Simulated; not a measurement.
**Which settings matter for the resistivity of Zr2Ni (I4/mcm)**

One setting at a time: how far do λ and ρ(300 K) of Zr2Ni (I4/mcm) move? The first relaxation steps of the session are not shown, so no cell shown is the starting entry, unless a step says so.

Program: an electronic-structure code. Level of theory: DFT LDA, scalar-relativistic, plane waves, PAW; PAW set soft_1. Results are calculated unless marked as measured.

Most raw output is cut from this account.

In doubt: the program doubts the meshes or the phonons of the coupling sums (steps 4, 5), which bears on λ, Tc and transport values.

### Step 1. The cell after earlier relaxation steps

Symmetry: I4/mcm, No. 140, tetragonal system. The conventional cell has a = 6.365 Å, b = 6.365 Å, c = 5.080 Å, α = 90.00°, β = 90.00°, γ = 90.00°. Nearest to Zr lie 4 Ni at 2.70 Å and 3 Zr at 2.93 to 2.99 Å. Nearest to Ni lie 2 Ni at 2.54 Å and 8 Zr at 2.70 Å. Farther neighbours are not listed.

### Step 2. Tight relaxation

Residual forces and stress shift phonon frequencies, so the cell is relaxed again, with tight thresholds and the mesh and smearing of this input. Earlier relaxation steps are not shown.

Input file input.yaml:

```yaml
crystal:
  lattice:
    - [-3.1824741598, 3.1824741598, 2.5399360005]
    - [3.1824741598, -3.1824741598, 2.5399360005]
    - [3.1824741598, 3.1824741598, -2.5399360005]
  atoms:
    - { symbol: Zr, position: [0.6626346058, 0.1626346058, 0.8252692117] }
    - { symbol: Zr, position: [0.1626346058, 0.3373653942, 0.5] }
    - { symbol: Zr, position: [0.3373653942, 0.8373653942, 0.1747307883] }
    - { symbol: Zr, position: [0.8373653942, 0.6626346058, 0.5] }
    - { symbol: Ni, position: [0.25, 0.25, 0.0] }
    - { symbol: Ni, position: [0.75, 0.75, 0.0] }
kpoints:
  mp_grid: { grid: [8, 8, 8] }
hamiltonian:
  xc: lda
  pseudopotentials: { kind: paw, paw: { folder: soft_1 }, xc_functional: pbe }
scf:
  occupations: { method: methfessel_paxton, width: 0.2 }
output:
  forces: true
  stress: true
  eigenvalues: true
relax:
  adjacent_minimum: "off"
  f_tol: 0.001
  max_steps: 60
  cell: { stress_tol: 0.01 }
```

The run is started by

```
$ dft run input.yaml --threads 8 --pin off --max-ram 20480MiB --backend cpu --events-out ev --progress --plain --runs-dir out
```

Run time: 14 s. Hardware: 8 threads of Arm Neoverse V2, shared host; peak memory 0.7 GiB; 1.7 min of CPU time.

This run has no spin polarisation, although Ni can carry a moment.

Little changed from the start: no atom moved by 0.005 Å and no cell edge by 0.1 %.

This step gave:

- pressure: -1.45e-4 GPa
- volume per atom: 17.16 Å³/atom
- metallic on mesh: yes
- gap on the k-mesh: 0 eV

The largest force is now 6.4e-6 eV/Å and the largest stress component 0.0014 GPa, small enough for phonons.

### Step 3. Coupling and resistivity: k mesh 8×8×8

The k mesh carries the ground state and the response; it alone departs from the middle rung (q 2×2×2, k 6×6×6, scattering 8×8×8, Methfessel–Paxton 0.2 eV or Gaussian 0.15 eV for a magnet, default cutoff).

Input file input.yaml:

```yaml
crystal:
  lattice:
    - [-3.1830163741, 3.1830163741, 2.5398883523]
    - [3.1830163741, -3.1830163741, 2.5398883523]
    - [3.1830163741, 3.1830163741, -2.5398883523]
  atoms:
    - { symbol: Zr, position: [0.6629681653, 0.1629681653, 0.8259363306] }
    - { symbol: Zr, position: [0.1629681653, 0.3370318347, 0.5] }
    - { symbol: Zr, position: [0.3370318347, 0.8370318347, 0.1740636694] }
    - { symbol: Zr, position: [0.8370318347, 0.6629681653, 0.5] }
    - { symbol: Ni, position: [0.25, 0.25, 0.0] }
    - { symbol: Ni, position: [0.75, 0.75, 0.0] }
kpoints:
  mp_grid: { grid: [8, 8, 8] }
hamiltonian:
  xc: lda
  pseudopotentials: { kind: paw, paw: { folder: soft_1 }, xc_functional: pbe }
scf:
  occupations: { method: methfessel_paxton, width: 0.2 }
output:
  eigenvalues: true
phonons:
  method: dfpt
  qmesh: [2, 2, 2]
  temperatures: { t_max: 1000, t_step: 50 }
  qpath:
    path:
      - [[0.0, 0.0, 0.0], [0.0, 0.0, 0.5], [-0.5, 0.5, 0.5], [0.0, 0.0, 0.0], [0.40918111, 0.40918111, -0.40918111]]
      - [[-0.40918111, 0.59081889, 0.40918111], [-0.5, 0.5, 0.5]]
      - [[0.0, 0.0, 0.5], [0.25, 0.25, 0.25], [0.0, 0.5, 0.0], [0.0, 0.0, 0.0]]
    npoints: 10
  electrical_resistivity:
    mesh: [8, 8, 8]
    temperatures: [20.0, 50.0, 80.0, 100.0, 150.0, 200.0, 273.0, 300.0, 400.0, 500.0, 600.0, 800.0]
  superconductivity: { mesh: [8, 8, 8], eliashberg_equations: false }
```

Wall time 13 min (8 threads); peak memory 7.4 GiB.

This step gave:

- zero point energy: 0.1678 eV/cell
- share of imaginary modes in the plain interpolation between solved wavevectors: 0
- highest frequency, solved or plainly interpolated: 236.3 cm⁻¹
- Debye temperature (second moment): 292 K
- resistivity at 300 K: 65.57 μΩ cm, mean of the axes
- coupling constant λ: 0.6952
- density of states at the Fermi level: 3.194 states/eV a spin and cell
- log mean phonon energy ħω_log: 14.55 meV
- transport coupling constant λ_tr: 0.6946, 0.6946, 0.7232 (xx, yy, zz)
- Drude plasma energy: 3.458, 3.458, 3.287 eV (xx, yy, zz)
- resistivity times mean free path: 13.27, 13.27, 12.26 × 10⁻¹⁶ Ω m² (xx, yy, zz)
- second-moment phonon energy ħω₂: 16.94 meV

Solved on the 2×2×2 mesh alone; all other wavevectors are interpolated. The phonon branches at the labelled points (cm⁻¹):

| point | branch 1 | branch 2 | branch 3 | branch 4 | branch 15 | branch 16 | branch 17 | branch 18 |
| --- | --- | --- | --- | --- | --- | --- | --- | --- |
| Γ | 0 | 0 | 0 | 128 | 203 | 213 | 213 | 236 |
| halfway | 34 | 37 | 91 | 110 | 204 | 205 | 214 | 235 |
| X | 66 | 75 | 86 | 89 | 186 | 206 | 215 | 234 |
| halfway | 72 | 79 | 86 | 92 | 190 | 200 | 212 | 230 |
| M | 91 | 91 | 94 | 104 | 196 | 196 | 206 | 226 |
| halfway | 30 | 51 | 104 | 126 | 202 | 203 | 211 | 232 |
| Γ | 0 | 0 | 0 | 128 | 203 | 213 | 213 | 236 |
| halfway | 53 | 53 | 121 | 121 | 191 | 211 | 212 | 212 |
| Z | 95 | 95 | 100 | 103 | 201 | 201 | 202 | 221 |
| jump to Z0 | 95 | 95 | 100 | 103 | 201 | 201 | 202 | 221 |
| halfway | 93 | 93 | 96 | 104 | 198 | 198 | 205 | 225 |
| M | 91 | 91 | 94 | 104 | 196 | 196 | 206 | 226 |
| jump to X | 66 | 75 | 86 | 89 | 186 | 206 | 215 | 234 |
| halfway | 81 | 90 | 95 | 97 | 189 | 205 | 210 | 224 |
| P | 105 | 105 | 111 | 111 | 198 | 198 | 199 | 199 |
| halfway | 94 | 94 | 102 | 102 | 200 | 200 | 203 | 203 |
| N | 86 | 86 | 96 | 96 | 200 | 200 | 206 | 206 |
| halfway | 37 | 44 | 100 | 123 | 201 | 210 | 212 | 225 |
| Γ | 0 | 0 | 0 | 128 | 203 | 213 | 213 | 236 |

The Eliashberg function α²F has structure finer than the step of the table below, so its rows give means over 1 meV, whole bins alone (the curve runs from 0.114 to 29.2 meV). Peaks (meV: height): α²F 13.2: 0.332, 16.4: 0.603, 18.2: 0.310, 20.0: 0.437, 22.1: 0.412, 25.3: 0.430; α²F tr 16.4: 0.654, 18.2: 0.3, 20.0: 0.425, 22.1: 0.392, 24.4: 0.359, 25.3: 0.416.

Eliashberg function α²F against phonon energy; means over each step:

| phonon energy (meV) | α²F | α²F tr |
| --- | --- | --- |
| 1 | 1.3e-4 | 1.1e-4 |
| 2 | 0.00226 | 0.00170 |
| 3 | 0.00920 | 0.00700 |
| 4 | 0.0162 | 0.0133 |
| 5 | 0.0259 | 0.0229 |
| 6 | 0.0393 | 0.0354 |
| 7 | 0.0582 | 0.0539 |
| 8 | 0.0859 | 0.0839 |
| 9 | 0.111 | 0.114 |
| 10 | 0.149 | 0.160 |
| 11 | 0.176 | 0.189 |
| 12 | 0.187 | 0.206 |
| 13 | 0.291 | 0.317 |
| 14 | 0.272 | 0.300 |
| 15 | 0.380 | 0.403 |
| 16 | 0.481 | 0.512 |
| 17 | 0.419 | 0.446 |
| 18 | 0.240 | 0.243 |
| 19 | 0.250 | 0.244 |
| 20 | 0.392 | 0.355 |
| 21 | 0.370 | 0.339 |
| 22 | 0.344 | 0.322 |
| 23 | 0.119 | 0.115 |
| 24 | 0.260 | 0.271 |
| 25 | 0.340 | 0.340 |
| 26 | 0.309 | 0.315 |
| 27 | 0.0783 | 0.0725 |
| 28 | 0.0884 | 0.0720 |

Resistivity, by row:

| T (K) | ρ_xx (μΩ cm) | ρ_yy | ρ_zz | ρ by Ziman's lowest order, mean | ρ by relaxation times, mean | within 2 % of the coarser mesh |
| --- | --- | --- | --- | --- | --- | --- |
| 20 | 0.1967 | 0.1967 | 0.1853 | 0.3053 | 0.2021 | no |
| 50 | 3.861 | 3.861 | 4.259 | 4.934 | 4.007 | no |
| 80 | 11.16 | 11.16 | 12.72 | 12.87 | 11.68 | no |
| 100 | 16.49 | 16.49 | 18.94 | 18.45 | 17.3 | no |
| 150 | 29.29 | 29.29 | 33.86 | 31.87 | 30.82 | no |
| 200 | 41.09 | 41.09 | 47.41 | 44.36 | 43.21 | no |
| 273 | 57.04 | 57.04 | 65.21 | 61.34 | 59.82 | no |
| 300 | 62.69 | 62.69 | 71.34 | 67.35 | 65.63 | no |
| 400 | 82.86 | 82.86 | 92.49 | 88.76 | 86.16 | no |
| 500 | 102.3 | 102.3 | 111.9 | 109.2 | 105.6 | no |
| 600 | 121.2 | 121.2 | 130.2 | 129 | 124.3 | no |
| 800 | 158.2 | 158.2 | 165.3 | 167.7 | 160.8 | no |

Some points of the scattering mesh along the symmetry lines, up to three branches each (those of largest λ), at most 39 rows; the frequencies are those of the scattering step, which can differ from the solved and plainly interpolated ones; single rows converge slowly. Mode couplings:

| q1 | q2 | q3 | branch | ħω (meV) | λ_q | half width (meV) |
| --- | --- | --- | --- | --- | --- | --- |
| 0 | 0 | 0.5 | 1 | 8.11 | 0.0868 | 0.0573 |
| 0 | 0 | 0.5 | 2 | 9.29 | 0.0924 | 0.0801 |
| 0 | 0 | 0.5 | 7 | 17.61 | 0.0602 | 0.187 |
| -0.375 | 0.375 | 0.375 | 1 | 9.06 | 0.155 | 0.127 |
| -0.375 | 0.375 | 0.375 | 3 | 11.99 | 0.107 | 0.154 |
| -0.375 | 0.375 | 0.375 | 6 | 15.14 | 0.052 | 0.12 |
| -0.5 | 0.5 | 0.5 | 1 | 11.41 | 0.11 | 0.144 |
| -0.5 | 0.5 | 0.5 | 2 | 11.41 | 0.11 | 0.144 |
| -0.5 | 0.5 | 0.5 | 3 | 11.66 | 0.125 | 0.171 |
| 0 | 0.5 | 0 | 3 | 11.83 | 0.0859 | 0.121 |
| 0 | 0.5 | 0 | 4 | 11.83 | 0.0859 | 0.121 |
| 0 | 0.5 | 0 | 9 | 20.28 | 0.0651 | 0.269 |

The Eliashberg function α²F has structure finer than the step of the table below, so its rows give means over 0.5 meV, whole bins alone (the curve runs from 0.114 to 29.2 meV). Peaks (meV: height): α²F 13.16: 0.332, 16.36: 0.603, 18.20: 0.310, 20.03: 0.437, 22.09: 0.412, 25.29: 0.430; Zr 13.16: 0.281, 16.36: 0.540, 18.20: 0.216, 20.94: 0.333, 22.09: 0.313, 25.52: 0.199; Ni 16.82: 0.0714, 18.20: 0.0939, 20.03: 0.123, 21.63: 0.105, 24.38: 0.190, 25.29: 0.243, 28.27: 0.0992.

The Eliashberg function α²F by phonon energy; means over each step:

| phonon energy (meV) | α²F | Zr | Ni |
| --- | --- | --- | --- |
| 0.5 | 0 | 0 | 0 |
| 1.0 | 8.9e-5 | 8.9e-5 | 2.2e-5 |
| 1.5 | 5.3e-4 | 3.8e-4 | 1.3e-4 |
| 2.0 | 0.00178 | 0.00136 | 4.3e-4 |
| 2.5 | 0.00578 | 0.00443 | 0.00139 |
| 3.0 | 0.00911 | 0.00696 | 0.00215 |
| 3.5 | 0.0126 | 0.00971 | 0.00299 |
| 4.0 | 0.0161 | 0.0124 | 0.00372 |
| 4.5 | 0.0203 | 0.0157 | 0.00465 |
| 5.0 | 0.0258 | 0.0200 | 0.00580 |
| 5.5 | 0.0322 | 0.0251 | 0.00710 |
| 6.0 | 0.0392 | 0.0307 | 0.00844 |
| 6.5 | 0.0474 | 0.0374 | 0.01000 |
| 7.0 | 0.0581 | 0.0463 | 0.0118 |
| 7.5 | 0.0699 | 0.0564 | 0.0135 |
| 8.0 | 0.0868 | 0.0714 | 0.0154 |
| 8.5 | 0.0985 | 0.0812 | 0.0172 |
| 9.0 | 0.111 | 0.0920 | 0.0194 |
| 9.5 | 0.125 | 0.103 | 0.0216 |
| 10.0 | 0.149 | 0.123 | 0.0258 |
| 10.5 | 0.172 | 0.143 | 0.0288 |
| 11.0 | 0.180 | 0.150 | 0.0305 |
| 11.5 | 0.173 | 0.140 | 0.0335 |
| 12.0 | 0.184 | 0.149 | 0.0346 |
| 12.5 | 0.233 | 0.193 | 0.0397 |
| 13.0 | 0.309 | 0.260 | 0.0490 |
| 13.5 | 0.282 | 0.241 | 0.0401 |
| 14.0 | 0.276 | 0.236 | 0.0395 |
| 14.5 | 0.279 | 0.236 | 0.0433 |
| 15.0 | 0.386 | 0.329 | 0.0569 |
| 15.5 | 0.457 | 0.395 | 0.0615 |
| 16.0 | 0.463 | 0.415 | 0.0477 |
| 16.5 | 0.526 | 0.467 | 0.0591 |
| 17.0 | 0.432 | 0.365 | 0.0667 |
| 17.5 | 0.256 | 0.204 | 0.0523 |
| 18.0 | 0.238 | 0.174 | 0.0640 |
| 18.5 | 0.255 | 0.181 | 0.0733 |
| 19.0 | 0.231 | 0.156 | 0.0752 |
| 19.5 | 0.322 | 0.236 | 0.0869 |
| 20.0 | 0.412 | 0.303 | 0.109 |
| 20.5 | 0.387 | 0.295 | 0.0924 |
| 21.0 | 0.389 | 0.299 | 0.0893 |
| 21.5 | 0.329 | 0.238 | 0.0906 |
| 22.0 | 0.376 | 0.280 | 0.0962 |
| 22.5 | 0.231 | 0.165 | 0.0660 |
| 23.0 | 0.0984 | 0.0402 | 0.0582 |
| 23.5 | 0.138 | 0.0490 | 0.0887 |
| 24.0 | 0.273 | 0.104 | 0.169 |
| 24.5 | 0.311 | 0.134 | 0.177 |
| 25.0 | 0.324 | 0.141 | 0.183 |
| 25.5 | 0.389 | 0.187 | 0.202 |
| 26.0 | 0.309 | 0.146 | 0.163 |
| 26.5 | 0.193 | 0.0805 | 0.113 |
| 27.0 | 0.0573 | 0.0104 | 0.0468 |
| 27.5 | 0.0620 | 0.00663 | 0.0554 |
| 28.0 | 0.0915 | 0.00786 | 0.0837 |
| 28.5 | 0.0962 | 0.00966 | 0.0865 |

λ by element:

| share in the modes' patterns | λ |
| --- | --- |
| Zr | 0.5242 |
| Ni | 0.1711 |

λ by pair of elements:

| motions of the sites of | λ |
| --- | --- |
| Zr-Zr | 0.5932 |
| Zr-Ni | -0.07067 |
| Ni-Ni | 0.1727 |

Largest shares of lambda; single rows converge slowly. Strongest modes:

| q1 | q2 | q3 | star | branch | ħω (meV) | λ_q | half width (meV) |
| --- | --- | --- | --- | --- | --- | --- | --- |
| 0.125 | -0.25 | 0.375 | 16 | 1 | 6.58 | 0.1523 | 0.06614 |
| 0.125 | -0.375 | -0.5 | 16 | 1 | 9.125 | 0.1434 | 0.1198 |
| 0.125 | -0.125 | 0.125 | 4 | 1 | 2.337 | 0.5046 | 0.02765 |
| 0 | 0.25 | 0.125 | 16 | 1 | 6.771 | 0.1246 | 0.05732 |
| 0 | 0.125 | 0 | 8 | 1 | 2.574 | 0.2464 | 0.01638 |
| 0 | 0.125 | 0.125 | 16 | 1 | 4.124 | 0.123 | 0.02098 |
| 0.25 | -0.375 | -0.5 | 16 | 1 | 9.586 | 0.1127 | 0.104 |
| 0.125 | -0.25 | 0.25 | 8 | 1 | 4.619 | 0.2216 | 0.04744 |

300 K. The cumulative share of the conductivity by mean free path:

| mean free path (nm) | along x | along z |
| --- | --- | --- |
| 0.447 | 0.00603 | 0.00162 |
| 0.501 | 0.00638 | 0.00330 |
| 0.562 | 0.00760 | 0.0204 |
| 0.631 | 0.00803 | 0.0209 |
| 0.708 | 0.00996 | 0.0213 |
| 0.794 | 0.0174 | 0.0268 |
| 0.891 | 0.0247 | 0.0387 |
| 1 | 0.0435 | 0.0526 |
| 1.12 | 0.0556 | 0.0826 |
| 1.26 | 0.0718 | 0.137 |
| 1.41 | 0.0800 | 0.181 |
| 1.58 | 0.101 | 0.227 |
| 1.78 | 0.169 | 0.382 |
| 2.00 | 0.306 | 0.588 |
| 2.24 | 0.428 | 0.728 |
| 2.51 | 0.522 | 0.784 |
| 2.82 | 0.625 | 0.84 |
| 3.16 | 0.758 | 0.915 |
| 3.55 | 0.930 | 0.942 |
| 3.98 | 0.988 | 0.986 |
| 4.47 | 0.997 | 0.989 |

Resistivity by mesh:

| mesh | T (K) | mean rho (μΩ cm) |
| --- | --- | --- |
| 8x8x8 | 20 | 0.1929 |
| 8x8x8 | 300 | 65.57 |
| 8x8x8 | 800 | 160.6 |
| 4x4x4 | 20 | 0.1494 |
| 4x4x4 | 300 | 69.99 |
| 4x4x4 | 800 | 181.1 |

No LO-TO term; unit eigenvectors of the mass-weighted matrix. The modes at Γ (shares of kinetic energy by element, %):

| mode | frequency (cm⁻¹) | symmetry | Zr % | Ni % |
| --- | --- | --- | --- | --- |
| 1 | 0.0 | unnamed | 76 | 24 |
| 2 | 0.0 | unnamed | 76 | 24 |
| 3 | 0.0 | unnamed | 76 | 24 |
| 4 | 128.2 | Eu | 75 | 25 |
| 5 | 128.2 | Eu | 75 | 25 |
| 6 | 135.1 | B1g | 100 | 0 |
| 7 | 141.5 | A2g | 84 | 16 |
| 8 | 144.3 | Eg | 60 | 40 |
| 9 | 144.3 | Eg | 60 | 40 |
| 10 | 152.1 | B1u | 100 | 0 |
| 11 | 154.2 | A2u | 24 | 76 |
| 12 | 164.3 | B2g | 100 | 0 |
| 13 | 183.6 | A1g | 100 | 0 |
| 14 | 203.4 | Eg | 40 | 60 |
| 15 | 203.4 | Eg | 40 | 60 |
| 16 | 212.7 | Eu | 49 | 51 |
| 17 | 212.7 | Eu | 49 | 51 |
| 18 | 236.3 | A2g | 16 | 84 |

Displacements in mode 5 (128.2 cm⁻¹), the largest set to 1:
```
Zr1 -0.27 -0.92  0.00
Zr2 -0.37  0.96  0.00
Zr3 -0.27 -0.92  0.00
Zr4 -0.37  0.96  0.00
Ni5  1.00 -0.05  0.00
Ni6  1.00 -0.05  0.00
```

Displacements in mode 18 (236.3 cm⁻¹), the largest set to 1:
```
Zr1  0.18 -0.18  0.00
Zr2  0.18  0.18  0.00
Zr3 -0.18  0.18  0.00
Zr4 -0.18 -0.18  0.00
Ni5  0.00  0.00  1.00
Ni6  0.00  0.00 -1.00
```

Phonopy on the run's constants, 15x15x13 mesh, Gaussian sigma 2.0 cm⁻¹. Table of modes by wavenumber; read off at these points; values in 1/cm⁻¹/cell:

| wavenumber (cm⁻¹) | Ni | Zr |
| --- | --- | --- |
| -10.0 | 0 | 0 |
| 0.0 | 5.1e-5 | 1.7e-4 |
| 10.0 | 4.8e-4 | 0.00151 |
| 20.0 | 0.00132 | 0.00419 |
| 30.0 | 0.00240 | 0.00789 |
| 40.0 | 0.00325 | 0.0112 |
| 50.0 | 0.00455 | 0.0166 |
| 60.0 | 0.00537 | 0.0217 |
| 70.0 | 0.00635 | 0.0295 |
| 80.0 | 0.00708 | 0.0358 |
| 90.0 | 0.0107 | 0.0494 |
| 100.0 | 0.0137 | 0.0603 |
| 110.0 | 0.0140 | 0.0666 |
| 120.0 | 0.0216 | 0.116 |
| 130.0 | 0.0228 | 0.138 |
| 134.1 | 0.0287 | 0.184 |
| 140.0 | 0.0291 | 0.133 |
| 150.0 | 0.0374 | 0.0783 |
| 160.0 | 0.0424 | 0.0919 |
| 170.0 | 0.0305 | 0.0925 |
| 180.0 | 0.0276 | 0.0524 |
| 190.0 | 0.0630 | 0.0298 |
| 200.0 | 0.122 | 0.0870 |
| 202.0 | 0.125 | 0.0917 |
| 203.7 | 0.122 | 0.0960 |
| 210.0 | 0.0818 | 0.0717 |
| 220.0 | 0.0203 | 0.00309 |
| 230.0 | 0.0375 | 0.00447 |
| 240.0 | 4.5e-4 | 7.8e-5 |
| 250.0 | 0 | 0 |

By its own test the run is not converged in the mesh. λ = 0.695 and 65.6 μΩ cm at 300 K. The run's own test puts 19 % between its two finest meshes on the component of the resistivity at 300 K that moves most, so it is not converged.

### Step 4. Electron–phonon run: k mesh 4×4×4

input.yaml: that of step 3 with these lines changed.

```diff
@@ -13,3 +13,3 @@
 kpoints:
-  mp_grid: { grid: [8, 8, 8] }
+  mp_grid: { grid: [4, 4, 4] }
 hamiltonian:
```

The mesh is coarser, and so cheaper.

Run time: 7.5 min. Hardware: 8 threads; peak memory 7.3 GiB; 57 min of CPU time.

Numbers from this step:

| Quantity | Value |
| --- | --- |
| zero point energy | 0.1559 eV/cell |
| share of imaginary modes in the plain interpolation between solved wavevectors | 0.0017 |
| highest frequency, solved or plainly interpolated | 232.6 cm⁻¹ |
| Debye temperature (second moment) | 275 K |
| resistivity at 300 K | 65.38 μΩ cm, mean of the axes |
| coupling constant λ | 0.6935 |
| density of states at the Fermi level | 3.215 states/eV a spin and cell |
| log mean phonon energy ħω_log | 14.45 meV |
| transport coupling constant λ_tr | 0.6967, 0.6967, 0.7212 (xx, yy, zz) |
| Drude plasma energy | 3.456, 3.456, 3.281 eV (xx, yy, zz) |
| resistivity times mean free path | 13.24, 13.24, 12.27 × 10⁻¹⁶ Ω m² (xx, yy, zz) |
| second-moment phonon energy ħω₂ | 16.85 meV |

Phonon-limited, linearised Boltzmann equation on a 8x8x8 mesh. Resistivity against temperature; values in μΩ cm:

| temperature (K) | along x | along z |
| --- | --- | --- |
| 20 | 0.203 | 0.191 |
| 50 | 3.92 | 4.30 |
| 80 | 11.2 | 12.8 |
| 100 | 16.6 | 18.9 |
| 150 | 29.4 | 33.7 |
| 200 | 41.1 | 47.1 |
| 273 | 57.0 | 64.8 |
| 300 | 62.7 | 70.8 |
| 400 | 82.8 | 91.8 |
| 500 | 102 | 111 |
| 600 | 121 | 129 |
| 800 | 158 | 164 |

The run reports squared frequencies that differ by up to 68 % between the solve mesh and the fine mesh. The program warns of modes at or below zero frequency in the interpolation and leaves them out of its thermodynamic sums. By its own test the run is not converged in the mesh. λ = 0.694 and 65.4 μΩ cm at 300 K, against 0.695 and 65.6 in the run with k mesh 8×8×8 (-0.2 % and -0.3 %).

### Step 5. Coupling and resistivity: scattering mesh 12×12×12

input.yaml: that of step 4 with these lines changed.

```diff
@@ -13,3 +13,3 @@
 kpoints:
-  mp_grid: { grid: [4, 4, 4] }
+  mp_grid: { grid: [6, 6, 6] }
 hamiltonian:
@@ -32,4 +32,4 @@
   electrical_resistivity:
-    mesh: [8, 8, 8]
+    mesh: [12, 12, 12]
     temperatures: [20.0, 50.0, 80.0, 100.0, 150.0, 200.0, 273.0, 300.0, 400.0, 500.0, 600.0, 800.0]
-  superconductivity: { mesh: [8, 8, 8], eliashberg_equations: false }
+  superconductivity: { mesh: [12, 12, 12], eliashberg_equations: false }
```

It took 10 min on 8 threads; peak memory 7.3 GiB; 79 min of CPU time.

This step gave:

* zero point energy: 0.1682 eV/cell
* share of imaginary modes in the plain interpolation between solved wavevectors: 0
* highest frequency, solved or plainly interpolated: 235.9 cm⁻¹
* Debye temperature (second moment): 293 K
* resistivity at 300 K: 60.47 μΩ cm, mean of the axes
* coupling constant λ: 0.7724
* density of states at the Fermi level: 3.553 states/eV a spin and cell
* log mean phonon energy ħω_log: 14.18 meV
* transport coupling constant λ_tr: 0.7835, 0.7835, 0.7805 (xx, yy, zz)
* Drude plasma energy: 3.755, 3.755, 3.454 eV (xx, yy, zz)
* resistivity times mean free path: 10.77, 10.77, 12.35 × 10⁻¹⁶ Ω m² (xx, yy, zz)
* second-moment phonon energy ħω₂: 16.73 meV

Phonon-limited, linearised Boltzmann equation on a 12x12x12 mesh. The resistivity by temperature; values in μΩ cm:

| temperature (K) | along x | along z |
| --- | --- | --- |
| 20 | 0.206 | 0.222 |
| 50 | 3.7 | 4.22 |
| 80 | 10.5 | 12.1 |
| 100 | 15.3 | 17.8 |
| 150 | 27.0 | 31.3 |
| 200 | 37.8 | 43.5 |
| 273 | 52.7 | 59.6 |
| 300 | 58.1 | 65.2 |
| 400 | 77.6 | 84.9 |
| 500 | 96.8 | 103 |
| 600 | 116 | 121 |
| 800 | 154 | 156 |

The program warns of modes at or below zero frequency in the interpolation and leaves them out of its thermodynamic sums. By its own test the run is not converged in the mesh. λ = 0.772 and 60.5 μΩ cm at 300 K, against 0.695 and 65.6 in the run with k mesh 8×8×8 (+11.1 % and -7.8 %). The run's own test puts 8 % between its two finest meshes on the component of the resistivity at 300 K that moves most, more than that change. Other meshes differ between these two runs as well, so not all of this comes from the named setting. By the run's own test λ moves by 25 % between its two finest scattering meshes.

(Part 1 of 2 ends here.)

[Logs are printed without paths, hosts, clocks, repeated set-up lines and the standing remarks that a program may print on its own settings, such as how far it seeks lower states.]

[Hosts, paths, dates, database ids (printed as entryN), source tags and the programs' standing remarks are cut or masked in the printed files.]
